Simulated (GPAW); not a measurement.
# LiF (Griceite): what the settings do to the optical spectrum

Aim: to see which settings the spectrum of LiF (Griceite) depends on, and what each costs.

Calculated with GPAW 26.7.0; DFT, PBE, plane-wave PAW (GPAW data sets), scalar-relativistic, RPA, optical limit.

Report form: the programs' logs are mostly left out.

## (1) The starting structure

It takes space group Fm-3m (No. 225, cubic). Conventional cell: a = 4.028 Å, b = 4.028 Å, c = 4.028 Å, α = 90.00°, β = 90.00°, γ = 90.00°. Nearest to F lie 6 Li at 2.01 Å. Nearest to Li lie 6 F at 2.01 Å. Farther neighbours and most contacts between anions are not listed.

Coordinates:

```
F Li
1.0
     0.00000    2.01400    2.01400
     2.01400    0.00000    2.01400
     2.01400    2.01400    0.00000
F Li
1 1
Direct
  0.50000 0.50000 0.50000
  0.00000 0.00000 0.00000
```

## (2) Ground state

First the ground state: is it a metal or has it a gap?

This step: DFT, PBE, plane-wave PAW (GPAW data sets), scalar-relativistic, ground state (GPAW 26.7.0).

The input, gs.py:

```python
from ase import Atoms
from ase.dft.bandgap import bandgap
from gpaw import GPAW, PW, FermiDirac

atoms = Atoms(['F', 'Li'],
              cell=[[0.000000000000, 2.014000000000, 2.014000000000],
                    [2.014000000000, 0.000000000000, 2.014000000000],
                    [2.014000000000, 2.014000000000, 0.000000000000]],
              scaled_positions=[[0.500000000000, 0.500000000000, 0.500000000000],
                                [0.000000000000, 0.000000000000, 0.000000000000]],
              pbc=[True, True, True])
atoms.calc = GPAW(mode=PW(500), xc='PBE', kpts={'size': (10, 10, 10), 'gamma': True},
                  occupations=FermiDirac(0.05), maxiter=150, txt='gs.txt')
print('energy (eV)', atoms.get_potential_energy())
print('Fermi level (eV)', atoms.calc.get_fermi_level())
print('valence electrons', atoms.calc.get_number_of_electrons())
print('gap (eV)', bandgap(atoms.calc, output=None)[0])
print('direct gap (eV)', bandgap(atoms.calc, direct=True, output=None)[0])
atoms.calc.write('gs.gpw')
```

Command:

```console
> OMP_NUM_THREADS=1 python gs.py
```

The job ended after 4.4 s (1 thread of Arm Neoverse V1, shared host; peak memory 0.12 GiB).

This step gave:

```
energy                 : -9.421 eV
Fermi energy           : 2.919 eV
gap on the k-mesh      : 9.061 eV
direct gap on the mesh : 9.063 eV
electrons              : 8
```

There is a gap, 9.06 eV on this mesh (points off the mesh can give less), so no carriers' term is needed.

## (3) Bands for the response

At the fixed density, many empty bands are solved on the mesh of the response, since the spectrum sums over them.

This step: DFT, PBE, plane-wave PAW (GPAW data sets), scalar-relativistic, bands at fixed density (GPAW 26.7.0).

The input, nscf.py:

```python
from ase.dft.bandgap import bandgap
from gpaw import GPAW, FermiDirac

calc = GPAW('gs.gpw').fixed_density(kpts={'size': (15, 15, 15), 'gamma': True}, nbands=22, convergence={'bands': 16},
                                    occupations=FermiDirac(0.001), txt='nscf.txt')
print('gap (eV)', bandgap(calc, output=None)[0])
print('direct gap (eV)', bandgap(calc, direct=True, output=None)[0])
print('top band over the Fermi level (eV)', min(calc.get_eigenvalues(kpt=k)[15] for k in range(len(calc.get_ibz_k_points()))) - calc.get_fermi_level())
calc.write('full.gpw', mode='all')
```

Command:

```console
> OMP_NUM_THREADS=1 python nscf.py
```

Wall time 16 s (1 thread); peak memory 0.15 GiB.

## (4) Dielectric function, RPA

Transitions between filled and empty bands, summed over the zone, give the optical response, so mesh, band count and broadening shape it.

The induced potential is part of this response.

This step: DFT, PBE, plane-wave PAW (GPAW data sets), scalar-relativistic, RPA, optical limit (GPAW 26.7.0).

The input, df.py:

```python
from gpaw.response.df import DielectricFunction

df = DielectricFunction('full.gpw', frequencies={'type': 'nonlinear', 'domega0': 0.03, 'omega2': 8},
                        ecut=60,
                        eta=0.2,
                        nbands=16,
                        txt='df.txt')
for direction in ['x']:
    df.get_dielectric_function(xc='RPA', direction=direction, filename=f'df_{direction}.csv')
```

Command:

```console
> OMP_NUM_THREADS=1 python df.py
```

The job ended after 3.8 s (1 thread; peak memory 0.17 GiB).

Read-outs, printed or worked out from the files:

```
electronic dielectric constant ε∞, mean over x, y and z (by symmetry where fewer were run) : 1.930
```

The Im ε, E ∥ x has structure finer than the step of the table below, so its rows give means over 0.5 eV, whole bins alone (the curve runs from 0 to 21.9 eV). Peaks (eV: height): 11.25: 2.24, 17.17: 1.75, 21.75: 2.89.

Values under the direct gap are tails of Lorentzian lines. Table of Im ε, E ∥ x by photon energy; means over each step:

photon energy (eV), Im ε, E ∥ x and a bar:
```
      0.5       0.00 
      1.0       0.00 
      1.5       0.00 
      2.0       0.00 
      2.5       0.00 
      3.0       0.01 
      3.5       0.01 
      4.0       0.01 
      4.5       0.01 
      5.0       0.01 
      5.5       0.01 
      6.0       0.02 
      6.5       0.02 
      7.0       0.03 
      7.5       0.04 
      8.0       0.05 #
      8.5       0.09 #
      9.0       0.22 ###
      9.5       0.54 #######
     10.0       0.86 ##########
     10.5       1.24 ###############
     11.0       1.96 ########################
     11.5       2.16 ##########################
     12.0       1.92 #######################
     12.5       1.59 ###################
     13.0       1.37 #################
     13.5       1.11 #############
     14.0       0.95 ###########
     14.5       0.72 #########
     15.0       0.60 #######
     15.5       0.48 ######
     16.0       0.67 ########
     16.5       0.87 ##########
     17.0       1.50 ##################
     17.5       1.43 #################
     18.0       0.95 ###########
     18.5       0.93 ###########
     19.0       1.14 ##############
     19.5       1.69 ####################
     20.0       2.04 #########################
     20.5       1.87 #######################
     21.0       1.98 ########################
     21.5       2.49 ##############################
```

## (5) ALDA kernel

ALDA on top of RPA lets exchange and correlation respond too.

This step: DFT, PBE, plane-wave PAW (GPAW data sets), scalar-relativistic, linear-response TDDFT with the ALDA kernel, optical limit (GPAW 26.7.0).

Edit df.py of step 4 so:

```diff
@@ -8,2 +8,2 @@
 for direction in ['x']:
-    df.get_dielectric_function(xc='RPA', direction=direction, filename=f'df_{direction}.csv')
+    df.get_dielectric_function(xc='ALDA', direction=direction, filename=f'df_{direction}.csv')
```

Command:

```console
> OMP_NUM_THREADS=1 python df.py
```

Elapsed: 3.9 s, on 1 thread; peak memory 0.21 GiB.

Read-outs, printed or worked out from the files:

```
electronic dielectric constant ε∞, mean over x, y and z (by symmetry where fewer were run) : 1.964
main peak of Im epsilon, first axis                                                        : 21.16 eV
```

The Im ε has structure finer than the step of the table below, so its rows give means over 1 eV, whole bins alone (the curve runs from 0 to 21.9 eV). Peaks (eV: height): base run 11.3: 2.24, 17.2: 1.75, 21.8: 2.89; ALDA kernel 11.3: 2.26, 17.1: 1.90, 21.2: 2.65.

The runs together. Table of Im ε by photon energy; means over each step:

```tsv
photon energy (eV)	base run	ALDA kernel
1	0.00172	0.00177
2	0.00358	0.00369
3	0.00575	0.00592
4	0.00849	0.00874
5	0.0123	0.0126
6	0.0181	0.0186
7	0.0286	0.0292
8	0.0542	0.0550
9	0.250	0.250
10	0.863	0.862
11	1.88	1.89
12	1.90	1.93
13	1.37	1.40
14	0.921	0.962
15	0.581	0.625
16	0.654	0.752
17	1.38	1.53
18	1.02	1.05
19	1.18	1.51
20	1.97	2.49
21	2.02	2.52
```

ε∞ goes from 1.93 to 1.96, at about the same cost with the bands' step included (this step alone took 3.9 s, against 3.8 s).

## (6) Results

* electronic dielectric constant ε∞, mean over x, y and z (by symmetry where fewer were run) (RPA): 1.93

ε∞ moves in “ALDA kernel” (+2 %). On the mesh the gap is 9.06 eV and the least direct gap 9.06 eV. In the base spectrum excitons and phonon-assisted transitions are missing; PBE gaps are as a rule too small, which pulls the onset down and ε∞ up. The sum runs over mesh points, so small or evenly spaced maxima can still be ripples of the mesh. In this version of GPAW the matrix elements of the optical limit are incomplete, which can lower ε − 1 by up to a tenth where first-row anions or d states rule, and shift it by more in d metals.

[Machine, clock and banner lines and Python warnings are left out of the logs.]

[Logs are printed without paths, hosts, clocks, repeated set-up lines and the standing remarks that a program may print on its own settings, such as how far it seeks lower states.]

[Hosts, paths, dates, database ids (printed as entryN), source tags and the programs' standing remarks are cut or masked in the printed files.]
